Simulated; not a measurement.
## G0W0 on several functionals: YPO4 (I4_1/amd)

How much of the starting functional survives in the G0W0 gap of YPO4 (I4_1/amd)?

Main program and level: unnamed code; G0W0 on several functionals, plane waves, PAW.

The database entry behind the starting cell differs from later determinations by our own check (impure mineral, about 0.2 % long), so it need not match the best structure at ambient conditions.

In doubt: masses and optical values from hybrid runs of this build are listed as unsure (steps 3, 4), which bears on the screening that GW takes from such a start.

### Step 1. The structure

The structure is tetragonal, space group I4_1/amd (No. 141). Conventional cell: a = 6.895 Å, b = 6.895 Å, c = 6.028 Å, α = 90.00°, β = 90.00°, γ = 90.00°. Nearest to Y lie 8 O at 2.31 to 2.38 Å. Nearest to P lie 4 O at 1.54 Å. Nearest to O lie 1 P at 1.54 Å and 2 Y at 2.31 to 2.38 Å. Farther neighbours and most contacts between anions are not listed.

The cell and positions come from the Crystallography Open Database and are kept as given unless a step says otherwise. The default PAW set here is soft_2. Its files were made with PBE.

### Step 2. G0W0 on r2SCAN

G0W0 replaces the xc potential by the self-energy, built once from these orbitals. Only a window of levels is corrected, while the sums run over the empty bands that the input names.

This step: G0W0 on r2SCAN, plane waves, PAW.

input.yaml reads:

```yaml
crystal:
  lattice:
    - [-3.44735, 3.44735, 3.0138]
    - [3.44735, -3.44735, 3.0138]
    - [3.44735, 3.44735, -3.0138]
  atoms:
    - { symbol: "Y", position: [0.75, 0.25, 0.5] }
    - { symbol: "Y", position: [0.0, 0.0, 0.0] }
    - { symbol: P, position: [0.5, 0.5, 0.0] }
    - { symbol: P, position: [0.25, 0.75, 0.5] }
    - { symbol: O, position: [0.1661, 0.3408, 0.8253] }
    - { symbol: O, position: [0.0908, 0.7655, 0.6747] }
    - { symbol: O, position: [0.5155, 0.3408, 0.1747] }
    - { symbol: O, position: [0.0908, 0.4161, 0.3253] }
    - { symbol: O, position: [0.5839, 0.9092, 0.6747] }
    - { symbol: O, position: [0.6592, 0.8339, 0.1747] }
    - { symbol: O, position: [0.2345, 0.9092, 0.3253] }
    - { symbol: O, position: [0.6592, 0.4845, 0.8253] }
kpoints:
  mp_grid: { grid: [4, 4, 4] }
hamiltonian:
  xc: r2scan
scf:
  occupations: { method: fixed }
gw:
  n_empty_bands: 305
  ecut_chi: 96
  qp_bands: [v4, c4]
  qp_kpoints: band_edges
  screening: { model: contour_deformation }
```

Started as:

```bash
$ dft run input.yaml --threads 24 --pin off --max-ram 82944MiB --backend cuda --events-out ev --progress --plain --runs-dir out --devices 1 --max-vram 78GiB
```

Numbers of over 12 decimals in the logs are rounded to 6 here.

Output:

```text
GPUs: using 1 of 1 available (devices: 1).
Engine: dft, aarch64-unknown-linux-gnu
Pseudopotentials: kind: paw
Pseudopotential: Y, paw, valence charge 11, recommended cutoff 500 eV (meta_gga), Y.paw
Pseudopotential: P, paw, valence charge 5, recommended cutoff 500 eV (meta_gga), P.paw
Pseudopotential: O, paw, valence charge 6, recommended cutoff 500 eV (meta_gga), O.paw
Functional definition: r2SCAN
  parameter k0 = 0.174
  parameter k1 = 0.065
  parameter a1 = 4.9479
  exchange = r2scan_x(k0 = k0, k1 = k1, a1 = a1)
  correlation = r2scan_c
[...]
Crystal: 12 atoms, lattice volume = 143.267 Å³
Basis set: ecut = 500 eV, 3683 PW (Γ), exchange–correlation on 180×180×180 points (64 copies of the dense FFT grid, shifted against one another)
Bands: 52, of which v1, the nominal top of the filled ones, is band 40 counted from 1 (39 counted from 0)
Symmetry: 16 space group operations
Space group: I41/amd (ITA 141), of the structure as read, at distance tolerance 5.2e-5 Å
k-points: 13 of 64
Non-local potential: Y, projectors of the file, l = 0: 3, l = 1: 2, l = 2: 2, l = 3: 1
Non-local potential: P, projectors of the file, l = 0: 2, l = 1: 2, l = 2: 2
Non-local potential: O, projectors of the file, l = 0: 2, l = 1: 2, l = 2: 1
PAW form: soft (Blöchl's): semilocal exchange-correlation on the pseudo side does not see the compensation charge
PAW frozen core: Y, regenerated for the run's functional (the file was generated under x = pbe(κ = 0.804, μ = 0.219515), c = pbe(β = 0.066725))
PAW frozen core: P, regenerated for the run's functional (the file was generated under x = pbe(κ = 0.804, μ = 0.219515), c = pbe(β = 0.066725))
PAW frozen core: O, regenerated for the run's functional (the file was generated under x = pbe(κ = 0.804, μ = 0.219515), c = pbe(β = 0.066725))
PAW one-centre angular grid: Y, 590 points (default); XC on 160 Gauss nodes
PAW one-centre angular grid: P, 302 points (default); XC on 160 Gauss nodes
PAW one-centre angular grid: O, 302 points (default); XC on 160 Gauss nodes
Initial density: superposition of atomic densities (neutral atoms: chi_scale 0, normalization atom), corrected by the library's trained network
Initial wavefunctions: pseudopotential atomic-orbital guess
[...]
Functional: x = r2scan, c = r2scan; τ floored in thin density (d = 2e-4 eV/Å³)
SCF iter   1: F=—  HF=-13805.026890 eV  |F-HF|=—  |Δ(HF+E_count)|=         —  Δρ=9.31e-3  dr2=1.30e-1  dr2_τ=1.05e0  ethr=1.77e-3  ⟨swp⟩=5.1  Hψ=2777  notcnv=0  defer=109
preconditioner: auto → Resta (q_TF=auto, 2.476 Å⁻¹)  ε∞=3.3  [insulator: Δε(μ)=6.856 eV  Ē_g=17.917 eV  n_scr=42 (ndim 8)  ℏωp=27.0 eV  f_vac=0.037  ε∞_Penn≈3.3]
SCF iter   2: F=—  HF=-13805.300849 eV  |F-HF|=—  |Δ(HF+E_count)|=   2.74e-1  Δρ=5.29e-3  dr2=2.65e-2  dr2_τ=3.11e-3  ethr=1.63e-4  ⟨swp⟩=2.8  Hψ=1310  notcnv=0  defer=130
SCF iter   3: F=—  HF=-13805.296145 eV  |F-HF|=—  |Δ(HF+E_count)|=   4.70e-3  Δρ=1.28e-3  dr2=1.77e-3  dr2_τ=3.20e-4  ethr=3.31e-5  ⟨swp⟩=3.8  Hψ=1137  notcnv=0  defer=130
SCF iter   4: F=—  HF=-13805.296088 eV  |F-HF|=—  |Δ(HF+E_count)|=   5.67e-5  Δρ=2.44e-4  dr2=5.83e-5  dr2_τ=1.17e-5  ethr=2.22e-6  ⟨swp⟩=2.7  Hψ=1059  notcnv=0  defer=130
SCF iter   5: F=—  HF=-13805.296115 eV  |F-HF|=—  |Δ(HF+E_count)|=   2.67e-5  Δρ=4.99e-5  dr2=3.73e-6  dr2_τ=3.52e-7  ethr=7.28e-8  ⟨swp⟩=2.1  Hψ=1141  notcnv=0  defer=129
SCF iter   6: F=—  HF=-13805.296116 eV  |F-HF|=—  |Δ(HF+E_count)|=   7.09e-7  Δρ=1.48e-5  dr2=3.41e-7  dr2_τ=2.04e-8  ethr=4.66e-9  ⟨swp⟩=2.0  Hψ=1031  notcnv=0  defer=129
SCF iter   7: F=-13805.296116 eV  HF=-13805.296116 eV  |F-HF|=4.73e-11  |Δ(HF+E_count)|=   1.74e-8  Δρ=2.20e-6  dr2=7.23e-9  dr2_τ=1.13e-9  ethr=1.25e-10  ⟨swp⟩=15.9  Hψ=3374  notcnv=0
SCF 1 converged in 7 iterations: F = -13805.296116 eV  dr2 = 7.23e-9
  greatest PAW one-centre occupation: 0.996 electrons in one spin orbital (limit 2), on the Y atom at site 1 (counted from 0), in its partial waves of l = 0
[...]
NSCF: frozen V_eff on 13 k-points
[...]
SCF converged after 7 iterations
[...]
4    44     14.3114   -10.1505    -4.4188   -16.0949  0.8429    15.8545    15.8370  root
     5    37      5.5277   -25.5595     4.3988   -20.2417  0.8015     4.6010     4.6086  root
     5    38      5.5723   -26.0252     4.3540   -20.8133  0.8036     4.7081     4.7143  root
     5    39      6.1490   -26.4263     4.4571   -21.1415  0.8023     5.3154     5.3213  root
     5    40      6.2120   -26.8361     4.3871   -21.6831  0.8053     5.4414     5.4461  root
     5    41     13.3236    -9.4208    -4.2677   -15.1350  0.8429    14.7858    14.7701  root
     5    42     13.5031    -8.7211    -4.5741   -14.7485  0.8436    14.9733    14.9563  root
     5    43     14.0617    -9.9112    -4.3181   -15.6998  0.8455    15.5476    15.5322  root
     5    44     14.1939   -10.4606    -4.3845   -16.3753  0.8447    15.7409    15.7241  root
     6    37      5.5229   -25.5131     4.3806   -20.2126  0.8019     4.5955     4.6031  root
     6    38      5.9869   -26.5614     4.3793   -21.3821  0.8048     5.1817     5.1869  root
     6    39      5.9905   -26.5492     4.3807   -21.3652  0.8047     5.1819     5.1873  root
     6    40      6.1380   -26.3884     4.4514   -21.1060  0.8024     5.3011     5.3070  root
     6    41     13.3484    -9.4491    -4.2853   -15.1890  0.8425    14.8191    14.8031  root
     6    42     13.4170    -8.5560    -4.5294   -14.5006  0.8456    14.8479    14.8322  root
     6    43     14.2308   -10.1508    -4.3333   -15.9711  0.8444    15.7339    15.7178  root
     6    44     14.2405   -10.3371    -4.3485   -16.2100  0.8430    15.7820    15.7649  root
     7    37      5.4189   -25.8468     4.3462   -20.6193  0.8036     4.5308     4.5375  root
     7    38      5.4189   -25.8468     4.3462   -20.6193  0.8036     4.5308     4.5375  root
     7    39      5.8964   -26.0392     4.4227   -20.7465  0.8022     5.0198     5.0264  root
     7    40      5.8964   -26.0392     4.4227   -20.7465  0.8022     5.0198     5.0264  root
     7    41     13.1331    -8.6835    -4.3641   -14.4281  0.8473    14.5275    14.5135  root
     7    42     13.1331    -8.6835    -4.3641   -14.4281  0.8473    14.5275    14.5135  root
     7    43     14.2304   -10.5284    -4.3373   -16.4225  0.8418    15.8052    15.7872  root
[...]
11    37      5.5352   -25.9231     4.3870   -20.6451  0.8032     4.6374     4.6443  root
    11    38      5.5352   -25.9231     4.3870   -20.6451  0.8032     4.6374     4.6443  root
    11    39      5.7561   -26.1472     4.4212   -20.8621  0.8030     4.8858     4.8922  root
    11    40      5.7561   -26.1472     4.4212   -20.8621  0.8030     4.8858     4.8922  root
    11    41     13.3703    -8.9995    -4.3891   -14.8140  0.8444    14.8113    14.7958  root
    11    42     13.3703    -8.9995    -4.3891   -14.8140  0.8444    14.8113    14.7958  root
    11    43     14.1142    -9.8595    -4.3718   -15.7116  0.8452    15.6105    15.5945  root
    11    44     14.1142    -9.8595    -4.3718   -15.7116  0.8452    15.6105    15.5945  root
```

Run time: 7.7 s. Hardware: 1 × NVIDIA GB200 (shared by 2 runs) with 24 threads of Arm Neoverse V2, shared host; peak memory 2.1 GiB.

Numbers from this step:

- bands summed: 345
- RPA ε∞ on this mesh (eigenvalues): 2.820, 2.820, 3.158
- plane waves in the screening matrix: 313
- q-points in the mesh: 64
- G0W0 gap on the mesh: 8.773 eV
- k of the valence top: 0, 0, 0
- k of the conduction bottom: 0, 0, 0.25
- starting gap on the mesh: 6.630 eV
- Z at the valence top: 0.8027
- Z at the conduction bottom: 0.8481
- least direct G0W0 gap on the computed points: 8.792 eV

The gap on the mesh goes from 6.63 eV to 8.77 eV, a correction of +2.14 eV. Between the two edge states, bare exchange in place of the xc potential would open the gap by 10.88 eV, and correlation takes back 8.74 eV.

### Step 3. G0W0 on HSE06

The same correction from a different start measures what one shot leaves open.

This step: G0W0 on HSE06, plane waves, PAW.

input.yaml: that of step 2 with these lines changed.

```diff
@@ -21,3 +21,3 @@
 hamiltonian:
-  xc: r2scan
+  xc: hse06
 scf:
```

Output:

```text
GPUs: using 1 of 1 available (devices: 1).
[...]
davidson cushion auto → on  (no smearing: the cushion is to keep the highest requested band from converging to the state above it; pin scf.eigensolver.cushion to override)
[...]
Crystal: 12 atoms, lattice volume = 143.267 Å³
Basis set: ecut = 420 eV, 2783 PW (Γ)
Bands: 52, of which v1, the nominal top of the filled ones, is band 40 counted from 1 (39 counted from 0)
[... 1 set-up line as in the run before ...]
[...]
k-points: 13 of 64
[...]
SCF iter   1: F=—  HF=-13764.592361 eV  |F-HF|=—  |Δ(HF+E_count)|=         —  Δρ=1.82e-3  dr2=3.09e-3  ethr=1.77e-3  ⟨swp⟩=2.0  Hψ=4774  notcnv=0
[...]
SCF iter   2: F=-13764.595369 eV  HF=-13764.594660 eV  |F-HF|=7.09e-4  |Δ(HF+E_count)|=   2.30e-3  Δρ=9.43e-4  dr2=5.27e-4  ethr=3.87e-6  ⟨swp⟩=4.5  Hψ=2275  notcnv=0
SCF 1 stopped early in 2 iterations: F = -13764.595369 eV  dr2 = 5.27e-4
[...]
Exchange kernel: α = 0.2500, screened, ω = 0.2079 Å⁻¹, Wigner–Seitz truncation, v(0) = 1046.4921 eV·Å³, q-mesh 4×4×4, nearest image of the exchange supercell L = 22.93 Å, pair-density grid 24×24×24, without the augmentation charges, whose exchange is taken in its separable form by FFT convolution over the k-point mesh (sized by the pseudopotential files, 32×36×36 at the most), smooth part of the exact exchange by density-matrix convolution in up to 3.88 GiB of GPU memory as planned if the GPU has room (build and FFT work areas not counted)
Frozen-core exchange: fock
SCF iter   1: F=—  HF=-13770.125645 eV  |F-HF|=—  |Δ(HF+E_count)|=         —  Δρ=8.50e-3  dr2=1.06e-1  ethr=6.59e-6  ⟨swp⟩=6.5  Hψ=3396  notcnv=0
[...]
hybrid outer 1: dexx = +3.382e-2 eV, tail = 7.57e-5 eV
[...]
SCF 3 converged in 5 iterations: F = -13770.114367 eV  dr2 = 3.34e-9
hybrid outer 2: dexx = +1.517e-6 eV, tail = 2.20e-8 eV, Δε = 1.97e-3 eV (about 3.94e-5 eV left of the loop's levels)
[...]
4    44     14.7168    -9.7627    -4.2000   -15.2138  0.8589    15.9769    15.9679  root
     5    37      4.6769   -25.6411     4.1303   -21.1063  0.8192     4.2713     4.2724  root
     5    38      4.7259   -26.0517     4.0777   -21.6320  0.8209     4.3832     4.3840  root
     5    39      5.3138   -26.4498     4.1835   -21.9412  0.8198     4.9879     4.9886  root
     5    40      5.3885   -26.8306     4.1110   -22.4543  0.8224     5.1227     5.1232  root
     5    41     13.7557    -8.9773    -4.0638   -14.1821  0.8594    14.9042    14.8967  root
     5    42     13.9657    -8.3800    -4.3289   -13.8436  0.8601    15.1081    15.1003  root
     5    43     14.4419    -9.5384    -4.1159   -14.8707  0.8610    15.6665    15.6584  root
[...]
11    41     13.8061    -8.5903    -4.1720   -13.8827  0.8608    14.9337    14.9265  root
    11    42     13.8061    -8.5903    -4.1720   -13.8827  0.8608    14.9337    14.9265  root
    11    43     14.5106    -9.5020    -4.1662   -14.8858  0.8606    15.7365    15.7282  root
    11    44     14.5106    -9.5020    -4.1662   -14.8858  0.8606    15.7365    15.7282  root
```

The job ended after 19 s (1 × NVIDIA GB200 (shared by 2 runs) with 24 threads; peak memory 2.1 GiB).

This step gave:

```
bands summed                                 : 345
RPA ε∞ on this mesh (eigenvalues)            : 2.614, 2.614, 2.900
plane waves in the screening matrix          : 313
q-points in the mesh                         : 64
G0W0 gap on the mesh                         : 9.228 eV
k of the valence top                         : 0, 0, 0
k of the conduction bottom                   : 0, 0, 0.25
starting gap on the mesh                     : 7.871 eV
Z at the valence top                         : 0.8201
Z at the conduction bottom                   : 0.8639
least direct G0W0 gap on the computed points : 9.232 eV
```

Against the run with 4×4×4 mesh, 305 empty bands, screening to 96 eV on r2SCAN, the gap moves by +0.45 eV, while the start moved by +1.24 eV.

### Step 4. G0W0 on PBE0

This step: G0W0 on PBE0, plane waves, PAW.

input.yaml: that of step 3 with these lines changed.

```diff
@@ -21,3 +21,3 @@
 hamiltonian:
-  xc: hse06
+  xc: pbe0
 scf:
```

Output:

```text
GPUs: using 1 of 1 available (devices: 1).
[...]
Crystal: 12 atoms, lattice volume = 143.267 Å³
Basis set: ecut = 420 eV, 2783 PW (Γ)
Bands: 52, of which v1, the nominal top of the filled ones, is band 40 counted from 1 (39 counted from 0)
[... 1 set-up line as in the run before ...]
[...]
k-points: 13 of 64
[...]
5    41     14.1344    -8.9543    -3.9486   -13.7702  0.8666    15.0055    15.0017  root
     5    42     14.3450    -8.3634    -4.2055   -13.4350  0.8673    15.2150    15.2111  root
     5    43     14.8198    -9.5094    -4.0027   -14.4537  0.8679    15.7656    15.7614  root
[...]
11    41     14.1834    -8.5679    -4.0546   -13.4718  0.8680    15.0363    15.0327  root
    11    42     14.1834    -8.5679    -4.0546   -13.4718  0.8680    15.0363    15.0327  root
    11    43     14.8887    -9.4787    -4.0502   -14.4737  0.8675    15.8379    15.8335  root
    11    44     14.8887    -9.4787    -4.0502   -14.4737  0.8675    15.8379    15.8335  root
```

Wall time 26 s (1 × NVIDIA GB200 (shared by 2 runs) with 24 threads); peak memory 1.9 GiB; 72 s of CPU time.

This step gave:

| Quantity | Value |
| --- | --- |
| bands summed | 345 |
| RPA ε∞ on this mesh (eigenvalues) | 2.532, 2.532, 2.797 |
| plane waves in the screening matrix | 313 |
| G0W0 gap on the mesh | 9.444 eV |
| k of the valence top | 0, 0, 0 |
| k of the conduction bottom | 0, 0, 0 |
| starting gap on the mesh | 8.649 eV |
| least direct G0W0 gap on the computed points | 9.444 eV |

Against the run with 4×4×4 mesh, 305 empty bands, screening to 96 eV on HSE06, the gap moves by +0.22 eV, while the start moved by +0.78 eV.

### Step 5. Side by side

All on the 4×4×4 mesh with 305 empty bands and screening to 96 eV. Times are wall times on 1 × NVIDIA GB200 (shared by 2 runs) with 24 threads of Arm Neoverse V2, shared host, good to a factor of about two.

| start | starting gap (eV) | shift (eV) | G0W0 gap (eV) | RPA ε∞ (harmonic mean) | Z (valence, conduction) | time |
| --- | --- | --- | --- | --- | --- | --- |
| r2SCAN | 6.63 | +2.14 | 8.77 | 2.92 | 0.80, 0.85 | 7.7 s |
| HSE06 | 7.87 | +1.36 | 9.23 | 2.70 | 0.82, 0.86 | 19 s |
| PBE0 | 8.65 | +0.79 | 9.44 | 2.61 | 0.83, 0.88 | 26 s |

How the two edges are built up, in eV (the quasiparticle level is the starting level plus Σx plus Σc less Vxc):

```csv
run,edge,start,Σx,Σc,Vxc,Z,QP
r2SCAN,valence top,6.35,-26.67,4.45,-21.43,0.80,5.56
r2SCAN,conduction bottom,12.98,-8.64,-4.29,-14.28,0.85,14.34
HSE06,valence top,5.52,-26.69,4.18,-22.22,0.82,5.23
HSE06,conduction bottom,13.39,-8.25,-4.09,-13.41,0.86,14.46
PBE0,valence top,5.12,-26.69,4.05,-22.63,0.83,5.11
PBE0,conduction bottom,13.93,-8.96,-3.66,-13.25,0.88,14.55
```

For a hybrid start, Vxc holds its share of exact exchange. Where G0W0 reorders the edges (PBE0), the two states listed lie further apart at the start than the starting gap.

### Step 6. Outcome

* G0W0@r2SCAN: 8.77 eV (start 6.63 eV)
* G0W0@HSE06: 9.23 eV (start 7.87 eV)
* G0W0@PBE0: 9.44 eV (start 8.65 eV)
* known limits: not at the basis limit; no spin-orbit coupling

The starting gaps span 2.02 eV and the G0W0 gaps 0.67 eV. Between r2SCAN and PBE0, 0.67 eV of the 2.02 eV survives, 33 %. PBE0 screens less than r2SCAN (ε∞ 2.61 against 2.92). Of the 0.67 eV by which its G0W0 gap is higher, the correlation part gives +1.03 eV, and exchange with the one-particle terms, which follow the orbitals, −0.36 eV. The smallest correction, +0.79 eV, is on PBE0, the start nearest to reproducing itself. Bands and cutoff are finite, so the gap is not at the basis limit. The miss can reach some tenths of an eV and take either sign; the mesh is an error of its own. The many-body steps are scalar-relativistic: spin-orbit coupling is not in them.

[Paths, hosts, dates, memory and timing lines, banners, echoed tables and standing remarks are left out of the program output.]

[Logs are printed without paths, hosts, clocks, repeated set-up lines and the standing remarks that a program may print on its own settings, such as how far it seeks lower states.]

[Runs of the session that timed out or met a known fault of the program may be left out.]

[Cells called generated may have been cut or substituted from an entry of the Crystallography Open Database or the Materials Project.]

[Hosts, paths, dates, database ids (printed as entryN), source tags and the programs' standing remarks are cut or masked in the printed files.]
